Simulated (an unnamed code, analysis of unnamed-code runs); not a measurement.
# monolayer ZrS2 with S_Zr, part 2 of 2

Question: what does S_Zr cost in monolayer ZrS2, which spin state does it take, and where do its states lie against the vacuum level? Model: a cell of 27 host atoms with 1 Zr taken out and 1 S put in, with vacuum above and below.

unnamed code; plane-wave PAW DFT, PBEsol; supercells relaxed in a periodic cell with vacuum, the primitive cell and the final single points with the Coulomb interaction cut along the normal.

So far. Step 4 (Band edges against the vacuum level): The band edges were searched for over the zone, on the density of this mesh. The valence top lies 6.38 eV and the conduction bottom 5.34 eV below the vacuum level: a gap of 1.03 eV.

**5. Relaxing the neutral defect**

Level of this step: plane-wave PAW DFT, PBEsol, fully periodic cell with vacuum; relaxation of a defect in a monolayer at fixed charge, a uniform background where charged (unnamed code).

Atoms start from random displacements, so no symmetry is imposed. The relaxation runs in a plain periodic cell, 17 Å high against 33 Å with the cut-off, with 14 Å between the perfect sheet and its image; that is cheaper, but a defect with a dipole feels the field of its images there.

Contents of q0.relax/input.yaml:

```yaml
crystal:
  lattice:
    - [10.89796538, -8.5e-07, 0.0]
    - [-5.44898195, 9.4379153, 0.0]
    - [0.0, 0.0, 17.0]
  atoms:
    - { symbol: Zr, position: [0.0, 0.33333333, 0.5] }
    - { symbol: S, position: [0.11111111, 0.22222222, 0.41483708] }
    - { symbol: S, position: [0.22222222, 0.11111111, 0.58516292] }
    - { symbol: Zr, position: [0.0, 0.66666667, 0.5] }
    - { symbol: S, position: [0.11111111, 0.55555556, 0.41483708] }
    - { symbol: S, position: [0.22222222, 0.44444444, 0.58516292] }
    - { symbol: Zr, position: [0.0, 1.0, 0.5] }
    - { symbol: S, position: [0.11111111, 0.88888889, 0.41483708] }
    - { symbol: S, position: [0.22222222, 0.77777778, 0.58516292] }
    - { symbol: Zr, position: [0.33333333, 0.33333333, 0.5] }
    - { symbol: S, position: [0.44444444, 0.22222222, 0.41483708] }
    - { symbol: S, position: [0.55555556, 0.11111111, 0.58516292] }
    - { symbol: Zr, position: [0.33333333, 0.66666667, 0.5] }
    - { symbol: S, position: [0.44444444, 0.55555556, 0.41483708] }
    - { symbol: S, position: [0.55555556, 0.44444444, 0.58516292] }
    - { symbol: Zr, position: [0.33333333, 1.0, 0.5] }
    - { symbol: S, position: [0.44444444, 0.88888889, 0.41483708] }
    - { symbol: S, position: [0.55555556, 0.77777778, 0.58516292] }
    - { symbol: Zr, position: [0.66666667, 0.33333333, 0.5] }
    - { symbol: S, position: [0.77777778, 0.22222222, 0.41483708] }
    - { symbol: S, position: [0.88888889, 0.11111111, 0.58516292] }
    - { symbol: S, position: [0.66666667, 0.66666667, 0.5] }
    - { symbol: S, position: [0.77777778, 0.55555556, 0.41483708] }
    - { symbol: S, position: [0.88888889, 0.44444444, 0.58516292] }
    - { symbol: Zr, position: [0.66666667, 1.0, 0.5] }
    - { symbol: S, position: [0.77777778, 0.88888889, 0.41483708] }
    - { symbol: S, position: [0.88888889, 0.77777778, 0.58516292] }
basis:
  ecutwfc: 420
  xc_grid: 2
hamiltonian:
  xc: pbesol
kpoints:
  mp_grid: { grid: [2, 2, 1] }
scf:
  occupations: { method: fixed }
  max_iter: 80
output:
  forces: true
relax:
  f_tol: 0.03
  max_steps: 80
  random_displacement: { amplitude: 0.05, seed: 4557 }
```

Command:

```
> dft run input.yaml --threads 4 --pin off --max-ram 15073MiB --backend cpu --events-out ev --progress --plain --runs-dir out
```

Numbers of over 12 decimals in the logs are rounded to 6 here.

The program printed:

```text
[...]
Crystal: 27 atoms, lattice volume = 1748.519 Å³
Basis set: ecut = 420 eV, 34269 PW (Γ), exchange–correlation on 150×150×240 points (8 copies of the dense FFT grid, shifted against one another)
Bands: 132, of which v1, the nominal top of the filled ones, is band 105 counted from 1 (104 counted from 0)
Symmetry: 1 space group operations
k-points: 4
[...]
SCF iter   1: F=—  HF=-49877.237179 eV  |F-HF|=—  |Δ(HF+E_count)|=         —  Δρ=2.86e-3  dr2=2.72e-1  ethr=1.77e-3  ⟨swp⟩=5.8  Hψ=1943  notcnv=0  defer=89
[...]
SCF iter   7: F=-49877.185829 eV  HF=-49877.185827 eV  |F-HF|=1.15e-6  |Δ(HF+E_count)|=   2.92e-6  Δρ=1.42e-5  dr2=7.84e-6  ethr=1.07e-8  ⟨swp⟩=5.0  Hψ=1701  notcnv=0
SCF 1 converged in 7 iterations: F = -49877.185829 eV  dr2 = 7.84e-6
[...]
relax step   1: F+E_penalty+E_count = -49877.18582865 eV  Δ(F+E_penalty+E_count) = +0.000e0 eV  max|allowed force component| = 9.969e-1 eV/Å  Δτ_max = 0.0000 Å  (7 SCF iters, dr2 threshold 2.25e-5 eV, accepted)
[...]
relax step   2: F+E_penalty+E_count = -49877.76811582 eV  Δ(F+E_penalty+E_count) = -5.823e-1 eV  max|allowed force component| = 5.626e-1 eV/Å  Δτ_max = 0.1939 Å  (7 SCF iters, dr2 threshold 6.21e-5 eV, accepted)
relax step   3: F+E_penalty+E_count = -49877.95806140 eV  Δ(F+E_penalty+E_count) = -1.899e-1 eV  max|allowed force component| = 2.574e-1 eV/Å  Δτ_max = 0.0800 Å  (7 SCF iters, dr2 threshold 1.98e-5 eV, accepted)
relax step   4: F+E_penalty+E_count = -49877.97344265 eV  Δ(F+E_penalty+E_count) = -1.538e-2 eV  max|allowed force component| = 2.387e-2 eV/Å  Δτ_max = 0.0461 Å  (6 SCF iters, dr2 threshold 1.39e-5 eV, accepted)
[...]
relax step   5: F+E_penalty+E_count = -49877.97344494 eV  Δ(F+E_penalty+E_count) = -2.291e-6 eV  max|allowed force component| = 2.373e-2 eV/Å  Δτ_max = 0.0000 Å  (5 SCF iters, accepted)
SCF converged after 5 iterations
Free energy (F): -49877.973445 eV
[...]
Internal energy: -49877.973445 eV  (E = F + TS)
E sigma→0 (E₀):  -49877.973445 eV
Fermi energy:    -1.950482 eV
[...]
--- Forces (eV/Å), atoms counted from 1 ---
  atom   1  Zr     0.00289496     0.00344737     0.01072872
  atom   2  S      0.00032582     0.00288525     0.00607264
  atom   3  S      0.00834750    -0.00318222    -0.01110435
  atom   4  Zr     0.01900223     0.00185457    -0.00410366
  atom   5  S     -0.00042303     0.00141787     0.00814797
  atom   6  S     -0.00210935     0.00586214     0.00067451
  atom   7  Zr     0.01919541     0.00769003     0.00311988
  atom   8  S     -0.01321603    -0.00117362     0.00370700
  atom   9  S     -0.00286321     0.00904876    -0.00070036
  atom  10  Zr     0.00592126    -0.01849570     0.00070006
  atom  11  S     -0.00387782     0.01144607     0.00528703
  atom  12  S     -0.00734576     0.00061161    -0.00907408
  atom  13  Zr    -0.00690738    -0.01491597    -0.00736503
  atom  14  S     -0.01035233     0.00434979     0.01881464
  atom  15  S     -0.00273068     0.00536322    -0.00271187
  atom  16  Zr     0.00134604     0.00209469     0.00057701
  atom  17  S      0.01103008    -0.00606859    -0.00368249
  atom  18  S      0.00407073    -0.00267238    -0.00569620
  atom  19  Zr     0.00202693    -0.02372991     0.00072186
  atom  20  S     -0.00112135    -0.00123505     0.00299243
  atom  21  S      0.00087921    -0.00733966     0.00120310
  atom  22  S      0.00263054    -0.00179326     0.00373483
  atom  23  S     -0.01000842     0.00158895    -0.00627332
  atom  24  S     -0.00713877     0.00430143    -0.00637276
  atom  25  Zr    -0.00510623     0.00802428    -0.00119302
  atom  26  S     -0.00912717     0.00080063     0.01416496
  atom  27  S      0.00464787     0.00981112    -0.02238184
  max |Σ_I F_I| component: 1.23e-5 eV/Å
--- Relaxed structure (5 steps of the walk, 5 accepted, 0 SCFs on fresh bases) ---
  F+E_penalty+E_count = -49877.97344494 eV   max|allowed force component| = 2.373e-2 eV/Å
  atoms:
    - { symbol: Zr, position: [-0.000527, 0.333452, 0.498049] }
    - { symbol: S, position: [0.111043, 0.221036, 0.413298] }
    - { symbol: S, position: [0.220632, 0.112679, 0.586318] }
    - { symbol: Zr, position: [-0.001239, 0.666570, 0.500359] }
    - { symbol: S, position: [0.111071, 0.557451, 0.413524] }
    - { symbol: S, position: [0.219768, 0.443392, 0.583694] }
    - { symbol: Zr, position: [-0.001478, 0.999439, 0.499833] }
    - { symbol: S, position: [0.112800, 0.889755, 0.416256] }
    - { symbol: S, position: [0.221035, 0.775495, 0.586484] }
    - { symbol: Zr, position: [0.332700, 0.333722, 0.499231] }
    - { symbol: S, position: [0.442853, 0.219641, 0.415892] }
    - { symbol: S, position: [0.557433, 0.112105, 0.586348] }
    - { symbol: Zr, position: [0.332946, 0.666798, 0.499462] }
    - { symbol: S, position: [0.460057, 0.563622, 0.420274] }
    - { symbol: S, position: [0.562878, 0.460945, 0.579160] }
    - { symbol: Zr, position: [0.332687, 1.000243, 0.502389] }
    - { symbol: S, position: [0.442487, 0.890281, 0.415839] }
    - { symbol: S, position: [0.563078, 0.769562, 0.579097] }
    - { symbol: Zr, position: [0.666422, 0.333961, 0.499811] }
    - { symbol: S, position: [0.775551, 0.221671, 0.413358] }
    - { symbol: S, position: [0.889174, 0.113265, 0.583889] }
    - { symbol: S, position: [0.665531, 0.666352, 0.500631] }
    - { symbol: S, position: [0.769800, 0.563345, 0.420819] }
    - { symbol: S, position: [0.889355, 0.443005, 0.584278] }
    - { symbol: Zr, position: [0.666331, 0.999844, 0.499348] }
    - { symbol: S, position: [0.769625, 0.873359, 0.420377] }
    - { symbol: S, position: [0.871664, 0.769574, 0.579726] }
```

The job ended after 69 s (4 threads of Arm Neoverse V1, shared host; peak memory 4.4 GiB).

In the next tables energies count from the displaced start, and moves from the positions in the input.

Relaxation path:

```
step  energy less that of the first step (eV)  largest force component (eV/Å)
   1                                   0.0000                          0.9969
   2                                  -0.5823                          0.5626
   3                                  -0.7722                          0.2574
   4                                  -0.7876                          0.0239
   5                                  -0.7876                          0.0237
```

The atoms that moved most (Å, from the sites as typed, ahead of the random displacement, the mean shift of all atoms taken out):

```
atom      dx      dy      dz  length
 S15  -0.003   0.156  -0.101   0.185
 S18   0.133  -0.078  -0.102   0.185
 S27  -0.136  -0.078  -0.091   0.181
 S14   0.133   0.076   0.094   0.180
 S23  -0.123   0.073   0.103   0.176
 S26   0.002  -0.147   0.096   0.175
Zr16  -0.002   0.002   0.042   0.042
  S8   0.020   0.008   0.026   0.034
```

The relaxed structure:

```xyz
27
Lattice="10.8980 0.0000 0.0000 -5.4490 9.4379 0.0000 0.0000 0.0000 17.0000" Properties=species:S:1:pos:R:3
Zr   -1.8227    3.1471    8.4668
S     0.0057    2.0861    7.0261
S     1.7905    1.0635    9.9674
Zr   -3.6456    6.2910    8.5061
S    -1.8271    5.2612    7.0299
S    -0.0210    4.1847    9.9228
Zr   -5.4620    9.4326    8.4972
S    -3.6190    8.3974    7.0763
S    -1.8168    7.3191    9.9702
Zr    1.8073    3.1496    8.4869
S     3.6294    2.0730    7.0702
S     5.4640    1.0580    9.9679
Zr   -0.0049    6.2932    8.4909
S     1.9425    5.3194    7.1447
S     3.6225    4.3504    9.8457
Zr   -1.8247    9.4402    8.5406
S    -0.0289    8.4024    7.0693
S     1.9431    7.2631    9.8447
Zr    5.4429    3.1519    8.4968
S     7.2440    2.0921    7.0271
S     9.0730    1.0690    9.9261
S     3.6220    6.2890    8.5107
S     5.3196    5.3168    7.1539
S     7.2782    4.1810    9.9327
Zr    1.8135    9.4364    8.4889
S     3.6284    8.2427    7.1464
S     5.3060    7.2632    9.8553
```

Neighbours of the ideal centre at the end:

```
atom  distance (Å)
 S22         0.015
 S27         2.362
 S15         2.362
 S18         2.368
 S23         2.368
 S26         2.374
 S14         2.375
 Zr4         3.620
 Zr7         3.622
Zr19         3.624
Zr25         3.633
Zr10         3.634
Zr13         3.638
```

With the common shift of the atoms taken out, the largest displacement is 0.19 Å, and the sheet with its defect is 0.05 Å thicker than the perfect one.

**6. Energies and states on the vacuum scale**

Single points with the cut-off give energies without the images along the normal, and levels against the vacuum; the images in the plane remain.

The cell differs from the one that the last finished run ended in (c 17.000 → 33.000 Å).

Contents of q0.point.pbesol/input.yaml:

```yaml
crystal:
  lattice:
    - [10.89796538, -8.5e-07, 0.0]
    - [-5.44898195, 9.4379153, 0.0]
    - [0.0, 0.0, 33.0]
  atoms:
    - { symbol: Zr, position: [-0.00052674, 0.33345216, 0.49899482] }
    - { symbol: S, position: [0.11104283, 0.22103581, 0.45533526] }
[... 12 atom lines left out ...]
    - { symbol: S, position: [0.562878, 0.46094466, 0.54077959] }
[... 2 atom lines left out ...]
    - { symbol: S, position: [0.56307804, 0.76956244, 0.54074699] }
[... 3 atom lines left out ...]
    - { symbol: S, position: [0.66553147, 0.66635152, 0.50032485] }
    - { symbol: S, position: [0.76979952, 0.56334465, 0.45920958] }
[... 2 atom lines left out ...]
    - { symbol: S, position: [0.76962459, 0.87335874, 0.45898218] }
    - { symbol: S, position: [0.87166421, 0.76957375, 0.54107104] }
  periodic: [true, true, false]
basis:
  ecutwfc: 420
  xc_grid: 2
hamiltonian:
  xc: pbesol
kpoints:
  mp_grid: { grid: [2, 2, 1] }
scf:
  occupations: { method: fixed }
  max_iter: 80
output:
  forces: true
  eigenvalues: true
  eigenstates: { localisation: true }
  populations: true
checkpoint:
  write: "../q0.point.pbesol.run"
  compress: false
  write_wavefunctions: false
  write_every: 100000
```

The program printed:

```text
[...]
Crystal: 27 atoms, lattice volume = 3394.184 Å³
Basis set: ecut = 420 eV, 66399 PW (Γ), exchange–correlation on 150×150×450 points (8 copies of the dense FFT grid, shifted against one another)
Bands: 132, of which v1, the nominal top of the filled ones, is band 105 counted from 1 (104 counted from 0)
Symmetry: 1 space group operations
[...]
k-points: 4
[...]
SCF iter   1: F=—  HF=-49878.016469 eV  |F-HF|=—  |Δ(HF+E_count)|=         —  Δρ=2.11e-3  dr2=2.51e-1  ethr=1.77e-3  ⟨swp⟩=7.0  Hψ=2698  notcnv=0  defer=97
[...]
SCF iter  11: F=-49877.973406 eV  HF=-49877.973406 eV  |F-HF|=2.76e-8  |Δ(HF+E_count)|=   1.32e-7  Δρ=5.59e-7  dr2=4.49e-8  ethr=4.76e-11  ⟨swp⟩=5.0  Hψ=1781  notcnv=0
SCF 1 converged in 11 iterations: F = -49877.973406 eV  dr2 = 4.49e-8
[...]
SCF converged after 11 iterations
Free energy (F): -49877.973406 eV
[...]
Internal energy: -49877.973406 eV  (E = F + TS)
E sigma→0 (E₀):  -49877.973406 eV
Fermi energy:    -6.486583 eV
[...]
--- Forces (eV/Å), atoms counted from 1 ---
  atom   1  Zr     0.00288182     0.00346297     0.01066472
  atom   2  S      0.00028916     0.00284716     0.00611485
  [... 1 atom left out ...]
  atom   4  Zr     0.01900276     0.00185470    -0.00416276
  [... 2 atoms left out ...]
  atom   7  Zr     0.01921510     0.00768416     0.00305331
  [... 6 atoms left out ...]
  atom  14  S     -0.01035475     0.00439563     0.01883187
  atom  15  S     -0.00273622     0.00538875    -0.00266615
  [... 2 atoms left out ...]
  atom  18  S      0.00401878    -0.00261397    -0.00565965
  atom  19  Zr     0.00200773    -0.02374119     0.00066263
  [... 2 atoms left out ...]
  atom  22  S      0.00267593    -0.00193365     0.00363665
  atom  23  S     -0.01002511     0.00163338    -0.00624973
  [... 2 atoms left out ...]
  atom  26  S     -0.00912841     0.00085758     0.01419954
  atom  27  S      0.00466878     0.00986533    -0.02234955
  max |Σ_I F_I| component: 4.70e-5 eV/Å
--- Band table (eV) ---
[...]
[... further k-points left out ...]
--- Löwdin populations: 27 sites ---
  site symbol       q [e]
     0     Zr     11.2497
     1      S      6.3259
  [... 1 atom left out ...]
     3     Zr     11.2400
  [... 2 atoms left out ...]
     6     Zr     11.2397
  [... 6 atoms left out ...]
    13      S      6.2575
    14      S      6.2533
  [... 2 atoms left out ...]
    17      S      6.2535
    18     Zr     11.2396
  [... 2 atoms left out ...]
    21      S      5.3639
    22      S      6.2574
  [... 2 atoms left out ...]
    25      S      6.2590
    26      S      6.2562
  spilling = 0.006576 (of n_electrons = 210.000000)
```

Run time: 88 s. Hardware: 4 threads; peak memory 8.8 GiB; 5.5 min of CPU time.

With the cut-off the largest force on the relaxed structure is 0.025 eV/Å, so the structure stays at rest.

From eigenstates.tsv, first k-point; energies on the run's zero. The participation number counts the atoms that a state is spread over, of 27; bands count from 0.

```
spin  band  energy (eV)  occupation  participation  largest share on  share
both    99       -7.203        2.00           14.5               S12   0.14
both   100       -7.094        2.00           19.1               S12   0.07
both   101       -7.005        2.00           13.4               S27   0.14
both   102       -6.999        2.00           13.3               S23   0.14
both   103       -6.491        2.00           18.4               S17   0.07
both   104       -6.487        2.00           18.4                S8   0.07
both   105       -5.137        0.00           17.7               Zr1   0.10
both   106       -5.134        0.00           15.4               Zr1   0.10
both   107       -5.134        0.00           16.2               Zr1   0.10
both   108       -4.891        0.00           15.4              Zr16   0.11
both   109       -4.887        0.00           15.4              Zr16   0.11
```

Under PBEsol at the first k-point of a 2×2×1 Γ-centred mesh, the highest filled state is spread over 18 of 27 atoms, and the lowest empty one, 1.35 eV above it, is spread over 18 of 27 atoms.

Valence electrons by atom (Löwdin), nearest atoms first, with the excess over far atoms of the same element, which can also hold differences between inequivalent host sites (the log counts sites from 0):

```
atom  distance from the centre (Å)  electrons  excess
 S22                          0.02      5.364  -0.952
 S27                          2.36      6.256  -0.060
 S15                          2.36      6.253  -0.063
 S18                          2.37      6.254  -0.063
 S23                          2.37      6.257  -0.059
 S26                          2.37      6.259  -0.057
 S14                          2.37      6.258  -0.059
 Zr4                          3.62     11.240  -0.009
```

Formation energy from total energies, with Zr (hcp) and S (S12 rings, Pnnm; not the stable S8 form) as references:

```
total moment (μB)  formation energy (eV)
                0                   6.19
```

At the limits that the elements set: 1.48 eV (S-rich) and 8.55 eV (Zr-rich); other compounds of these elements are not counted.

**7. Outcome**

| Quantity | Value |
| --- | --- |
| valence top of the perfect sheet below vacuum | 6.38 eV |
| gap of the perfect sheet (PBEsol) | 1.03 eV |
| largest displacement, common shift taken out | 0.19 Å |
| atoms nearest to the centre | S 0.02, S 2.36, S 2.36, S 2.37, S 2.37, S 2.37, S 2.37 Å |
| formation energy, elements as references (PBEsol) | 6.19 eV |
| moment of the lowest state among those obtained | 0 μB |
| levels over 0.1 eV inside the gap, on about a quarter of the atoms or fewer | 0 |

In words: Under PBEsol the neutral defect costs 6.19 eV against the perfect sheet and the elements' reference phases, without spin polarisation, the only state obtained. At the first k-point no level inside the gap and clear of its edges is confined to about a quarter of the atoms or fewer. What this leaves open: the images lie 10.9 Å apart in the plane; semilocal functionals make the gap too small and spread bound carriers; Kohn–Sham levels are not transition levels, and excitons, strong in sheets, are left out; a free-standing sheet, no substrate.

[Logs are printed without paths, hosts, clocks, repeated set-up lines and the standing remarks that a program may print on its own settings, such as how far it seeks lower states.]

[Hosts, paths, dates, database ids (printed as entryN), source tags and the programs' standing remarks are cut or masked in the printed files.]

[Maps of the electrostatic potential energy from the unnamed code leave out the sawtooth potential of an applied field or a dipole correction, so their vacuum need not be flat.]
